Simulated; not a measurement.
# What other settings do to the phonons of AlAs (F-43m)

Aim: a phonon run on AlAs (F-43m) at the usual settings, then tests of other inputs against it.

Calculated with an electronic-structure code; DFT LDA, scalar-relativistic, plane waves, PAW; PAW set soft_1.

Most raw output is cut from this account.

## Step 1: The structure

Symmetry: F-43m, No. 216, cubic system. The conventional cell has a = 5.629 Å, b = 5.629 Å, c = 5.629 Å, α = 90.00°, β = 90.00°, γ = 90.00°. Nearest to Al lie 4 As at 2.44 Å. Nearest to As lie 4 Al at 2.44 Å. Farther neighbours are not listed.

## Step 2: Zone-centre response

The cell comes from relaxations at this level that are not shown. The zone centre comes first: it holds the modes that light can see, as far as symmetry allows. The response to a homogeneous field gives the Born charges and the dielectric tensor, and its change with displacement the Raman tensors.

input.yaml

```yaml
crystal:
  lattice:
    - [0.0, 2.8144366931, 2.8144366931]
    - [2.8144366931, 0.0, 2.8144366931]
    - [2.8144366931, 2.8144366931, 0.0]
  atoms:
    - { symbol: Al, position: [0.0, 0.0, 0.0] }
    - { symbol: As, position: [0.25, 0.25, 0.25] }
kpoints:
  mp_grid: { grid: [12, 12, 12] }
hamiltonian:
  xc: lda
  pseudopotentials: { kind: paw, paw: { folder: soft_1 }, xc_functional: pbe }
scf:
  occupations: { method: fixed }
output:
  eigenvalues: true
phonons:
  method: dfpt
  dielectric: true
  rigid_motions: translations
  raman: true
```

Command:

```
$ dft run input.yaml --threads 4 --pin off --max-ram 10240MiB --backend cpu --events-out ev --progress --plain --runs-dir out
```

Wall time 1.7 min (4 threads of Arm Neoverse V2, shared host); peak memory 1.3 GiB.

Numbers from this step:

```yaml
gap_on_the_k_mesh: 1.325 eV
volume_per_atom: 22.29 Å³
sum_rule_residual_before_enforcement: 5.14e-5 eV/Å²
miss_of_the_charge_sum_rule: 8.31e-5 e
estimated_error_of_the_dielectric_tensor: 0.02664
estimated_error_of_the_born_charges: 0.01558 e
point_group: -43m
highest_optical_mode_at_the_zone_centre_no_lo_to_term: 358.4 cm⁻¹
lowest_optical_zone_centre_mode: 358.4 cm⁻¹
mean_high_frequency_dielectric_constant: 9.438
largest_born_charge_third_of_the_trace: 2.148 e
mean_static_dielectric_constant: 11.44
top_of_the_zone_centre_spectrum_with_the_field: 394.5 cm⁻¹
```

Without the LO-TO term. Patterns of degenerate modes are one choice out of their space. Modes at Γ, with each element's share of the kinetic energy:

```csv
mode,frequency (cm⁻¹),symmetry,Al %,As %
1,0.0,acoustic,26,74
2,0.0,acoustic,26,74
3,0.0,acoustic,26,74
4,358.4,T2,74,26
5,358.4,T2,74,26
6,358.4,T2,74,26
```

Displacements in mode 6 (358.4 cm⁻¹), the largest set to 1:
```
Al1  0.00  0.00  1.00
As2  0.00  0.00 -0.36
```

Before it was imposed, the acoustic sum rule was missed by 5.1e-5 eV/Å² and the charge sum rule by 8.3e-5 e. Small misses are needed for a sound result but don't prove that mesh and cutoff are converged. The lowest optical mode is real, 358 cm⁻¹.

The log warns of the k mesh: “the force constants stand on the 12×12×12 k-mesh, whose period is 13.70 times the interband length at k = (0.0000, 0.0000, 0.0000), direct gap 1.984 eV, under 14: take them and everything formed from them as unconverged”.

## Step 3: The dispersion

Stability and thermal properties need the whole zone. Linear response on a 4×4×4 q mesh gives force constants as far as a supercell of that size would, and the tensors from the zone-centre run are typed in so that the long-range dipole term is interpolated apart.

input.yaml, the sections that differ from step 2:

```yaml
phonons:
  method: dfpt
  qmesh: [4, 4, 4]
  temperatures: { t_max: 1000, t_step: 50 }
  qpath:
    path:
      - [[0.0, 0.0, 0.0], [-0.5, -0.5, 0.0], [-0.375, -0.375, 0.25]]
      - [[-0.375, 0.0, 0.375], [0.0, 0.0, 0.0], [0.0, 0.0, 0.5], [-0.5, -0.25, 0.25], [-0.5, -0.5, 0.0]]
    npoints: 10
  non_analytic_term:
    high_frequency_dielectric_tensor: [[9.438, 0.0, 0.0], [0.0, 9.438, 0.0], [0.0, 0.0, 9.438]]
    born_effective_charges:
      - { species: Al, tensor: [[2.1481, 0.0, 0.0], [0.0, 2.1481, 0.0], [0.0, 0.0, 2.1481]] }
      - { species: As, tensor: [[-2.1481, 0.0, 0.0], [0.0, -2.1481, 0.0], [0.0, 0.0, -2.1481]] }
    source: "zone-centre run at this cell"
# crystal, kpoints, hamiltonian, scf, output: as in step 2
```

Run time: 2.9 min. Hardware: 4 threads; peak memory 2.2 GiB.

This step gave:

* sum-rule residual before enforcement: 4.97e-5 eV/Å²
* lowest frequency on the path: 0 cm⁻¹
* highest frequency on the path or at a solved wavevector: 394.5 cm⁻¹
* mean frequency: 236.4 cm⁻¹
* Debye temperature (second moment): 491 K
* logarithmic mean frequency: 200.4 cm⁻¹
* lowest mode on the q mesh (acoustic modes at Γ apart): 58.95 cm⁻¹
* zero-point energy per atom: 43.96 meV
* heat capacity at 300 K: 21.99 J/(mol atoms K)
* vibrational entropy at 300 K: 27.50 J/(mol atoms K)
* edges of the widest gap between branches, on path and mesh: 213.1, 326.6 cm⁻¹

Frequencies (cm⁻¹) solved at each irreducible wavevector; negative means imaginary. Frequencies by wavevector, by row:

```csv
q in reciprocal lattice units,star,mode 1,mode 2,mode 3,mode 4,mode 5,mode 6
0 0 0,1,0,0,0,358.4,358.4,358.4
0 0 0.25,8,59,59,145.8,350,350,383
0 0 -0.5,4,70.7,70.7,209.2,348,348,367.8
0 0.25 0.25,6,81.7,81.7,148,338.5,338.5,391.5
0 0.25 -0.5,24,90.3,124,191.1,336.2,336.4,363.3
0 0.25 -0.25,12,84.8,123.4,176.1,339,341.2,359
0 -0.5 -0.5,3,94.5,94.5,213.1,331.9,331.9,388.7
0.25 -0.5 -0.25,6,122.3,130.5,194.5,335.8,336.1,341.6
```

Symmetry leaves 8 wavevectors to solve. The lowest mode among them, the acoustic zeros apart, lies at q = (0, 0, 0.25) and is real, 59.0 cm⁻¹.

## Step 4: Test: a smaller cell

The change under test: a smaller cell. A smaller cell should stiffen most modes. Against the base run the input also has a 2×2×2 q mesh, its own field response in place of the typed tensors and a cap on SCF iterations.

input.yaml, the sections that differ from step 3:

```yaml
crystal:
  lattice:
    - [0.0, 2.6737148584, 2.6737148584]
    - [2.6737148584, 0.0, 2.6737148584]
    - [2.6737148584, 2.6737148584, 0.0]
  atoms:
    - { symbol: Al, position: [0.0, 0.0, 0.0] }
    - { symbol: As, position: [0.25, 0.25, 0.25] }
scf:
  occupations: { method: fixed }
  max_iter: 70
phonons:
  method: dfpt
  dielectric: true
  rigid_motions: translations
  qmesh: [2, 2, 2]
  temperatures: { t_max: 1000, t_step: 50 }
  qpath:
    path:
      - [[0.0, 0.0, 0.0], [-0.5, -0.5, 0.0], [-0.375, -0.375, 0.25]]
      - [[-0.375, 0.0, 0.375], [0.0, 0.0, 0.0], [0.0, 0.0, 0.5], [-0.5, -0.25, 0.25], [-0.5, -0.5, 0.0]]
    npoints: 10
# kpoints, hamiltonian, output: as in step 3
```

It took 46 s on 4 threads; peak memory 0.96 GiB; 2.9 min of CPU time.

The run finished. A setting was moved off its sound value on purpose, so it serves as a test and not as the result.

The fault put into the input: a cell 5 % too short on each side.

## Step 5: Test: quadrupoles on

The change under test: quadrupoles on. Quadrupoles are the next order of the long-range response. Against the base run the input also has its own field response in place of the typed tensors and no q mesh.

input.yaml, the sections that differ from step 4:

```yaml
crystal:
  lattice:
    - [0.0, 2.8144366931, 2.8144366931]
    - [2.8144366931, 0.0, 2.8144366931]
    - [2.8144366931, 2.8144366931, 0.0]
  atoms:
    - { symbol: Al, position: [0.0, 0.0, 0.0] }
    - { symbol: As, position: [0.25, 0.25, 0.25] }
scf:
  occupations: { method: fixed }
phonons:
  method: dfpt
  dielectric: true
  rigid_motions: translations
  dynamical_quadrupoles: true
# kpoints, hamiltonian, output: as in step 4
```

Elapsed: 15 min, on 4 threads; peak memory 6.1 GiB; 57 min of CPU time.

This step gave:

- sum-rule residual before enforcement: 5.35e-5 eV/Å²
- miss of the charge sum rule: 1.87e-6 e
- mean high-frequency dielectric constant: 9.406
- mean static dielectric constant: 11.40
- top of the zone-centre spectrum with the field: 394.6 cm⁻¹

Without the LO-TO term. Patterns of degenerate modes are one choice out of their space. The modes at Γ (shares of kinetic energy by element, %):

```csv
mode,frequency (cm⁻¹),symmetry,Al %,As %
1,0.0,acoustic,26,74
2,0.0,acoustic,26,74
3,0.0,acoustic,26,74
4,358.4,T2,74,26
5,358.4,T2,74,26
6,358.4,T2,74,26
```

With quadrupoles on the modes at Γ move by less than 0.1 cm⁻¹.

## Step 6: Test: a typed displacement of 0.0005 Å

The change under test: a typed displacement of 0.0005 Å. A short step drowns in force noise and a long one picks up anharmonic terms. Against the base run the input also has finite displacements, to which this key belongs, in place of linear response, in a 2×2×2 supercell and no typed dielectric and Born tensors.

input.yaml, the sections that differ from step 5:

```yaml
phonons:
  method: fd
  supercell: [2, 2, 2]
  temperatures: { t_max: 1000, t_step: 50 }
  qpath:
    path:
      - [[0.0, 0.0, 0.0], [-0.5, -0.5, 0.0], [-0.375, -0.375, 0.25]]
      - [[-0.375, 0.0, 0.375], [0.0, 0.0, 0.0], [0.0, 0.0, 0.5], [-0.5, -0.25, 0.25], [-0.5, -0.5, 0.0]]
    npoints: 10
  amplitude: 0.0005
# crystal, kpoints, hamiltonian, scf, output: as in step 5
```

Elapsed: 90 s, on 4 threads; peak memory 1.7 GiB.

Numbers from this step:

```yaml
atoms_in_the_supercell: 16
sum_rule_residual_before_enforcement: 4.08e-4 eV/Å²
miss_of_the_charge_sum_rule: 4.14e-5 e
estimated_error_of_the_dielectric_tensor: 0.02658
estimated_error_of_the_born_charges: 0.01555 e
mean_frequency: 237.8 cm⁻¹
debye_temperature_second_moment: 497 K
logarithmic_mean_frequency: 197.1 cm⁻¹
mean_high_frequency_dielectric_constant: 9.438
top_of_the_zone_centre_spectrum_with_the_field: 394.5 cm⁻¹
zero_point_energy_per_atom: 44.23 meV
heat_capacity_at_300_k: 21.92 J/(mol atoms K)
vibrational_entropy_at_300_k: 27.95 J/(mol atoms K)
```

Without the LO-TO term. Patterns of degenerate modes are one choice out of their space. Modes at Γ, with each element's share of the kinetic energy:

```csv
mode,frequency (cm⁻¹),symmetry,Al %,As %
1,0.0,acoustic,26,74
2,0.0,acoustic,26,74
3,0.0,acoustic,26,74
4,358.4,T2,74,26
5,358.4,T2,74,26
6,358.4,T2,74,26
```

With finite displacements and a typed displacement of 0.0005 Å in place of linear response, the modes at Γ move by less than 0.1 cm⁻¹.

## Step 7: Test: spin polarisation on

The change under test: spin polarisation on. A non-magnetic cell should fall back to the same result. Against the base run the input also has no typed dielectric and Born tensors, no q mesh and Gaussian smearing of 0.05 eV.

input.yaml, the sections that differ from step 6:

```yaml
crystal:
  lattice:
    - [0.0, 2.8144366931, 2.8144366931]
    - [2.8144366931, 0.0, 2.8144366931]
    - [2.8144366931, 2.8144366931, 0.0]
  atoms:
    - { symbol: Al, position: [0.0, 0.0, 0.0], spin: 1.0 }
    - { symbol: As, position: [0.25, 0.25, 0.25] }
scf:
  occupations: { method: gaussian, width: 0.05 }
output:
  eigenvalues: true
  populations: true
magnetization:
  spin_polarized: true
phonons:
  method: dfpt
# kpoints, hamiltonian: as in step 6
```

Wall time 14 s (4 threads); peak memory 0.68 GiB.

This step gave:

```yaml
gap_by_spin: 1.325, 1.325 eV
sum_rule_residual_before_enforcement: 1.23e-4 eV/Å²
```

Without the LO-TO term. Patterns of degenerate modes are one choice out of their space. Modes at Γ, with each element's share of the kinetic energy:

```csv
mode,frequency (cm⁻¹),symmetry,Al %,As %
1,0.0,acoustic,26,74
2,0.0,acoustic,26,74
3,0.0,acoustic,26,74
4,358.4,T2,74,26
5,358.4,T2,74,26
6,358.4,T2,74,26
```

With spin polarisation on the modes at Γ move by less than 0.1 cm⁻¹.

## Step 8: Summary of results

```
highest optical mode at the zone centre (no LO-TO term), base                             : 358 cm⁻¹
lowest optical zone-centre mode, base                                                     : 358 cm⁻¹
highest optical mode at the zone centre (no LO-TO term), quadrupoles on                   : 358 cm⁻¹
lowest optical zone-centre mode, quadrupoles on                                           : 358 cm⁻¹
highest optical mode at the zone centre (no LO-TO term), a typed displacement of 0.0005 Å : 358 cm⁻¹
lowest optical zone-centre mode, a typed displacement of 0.0005 Å                         : 358 cm⁻¹
highest optical mode at the zone centre (no LO-TO term), spin polarisation on             : 358 cm⁻¹
lowest optical zone-centre mode, spin polarisation on                                     : 358 cm⁻¹
```

**Reading.** Of the tests that ran, the largest move (68.9 cm⁻¹) comes with a smaller cell. With a smaller cell the modes at Γ move by up to 68.9 cm⁻¹, and the result is not to be trusted. With quadrupoles on the modes at Γ move by less than 0.1 cm⁻¹. With finite displacements and a typed displacement of 0.0005 Å in place of linear response, the modes at Γ move by less than 0.1 cm⁻¹. With spin polarisation on the modes at Γ move by less than 0.1 cm⁻¹. With the field response the log warns that the k mesh is coarse for the force constants too, so the frequencies may not be converged. The program warns that the interpolation holds no quadrupole term, so branches close to Γ can be off in this crystal. In at least one run the field response is not settled by the k meshes in reach, so its dielectric tensor, Born charges and longitudinal modes are rough. The PAW files were made for PBE and serve the other functionals too. These are harmonic frequencies at zero temperature: anharmonic shifts, linewidths and thermal expansion are left out.

[Logs are printed without paths, hosts, clocks, repeated set-up lines and the standing remarks that a program may print on its own settings, such as how far it seeks lower states.]

[Hosts, paths, dates, database ids (printed as entryN), source tags and the programs' standing remarks are cut or masked in the printed files.]
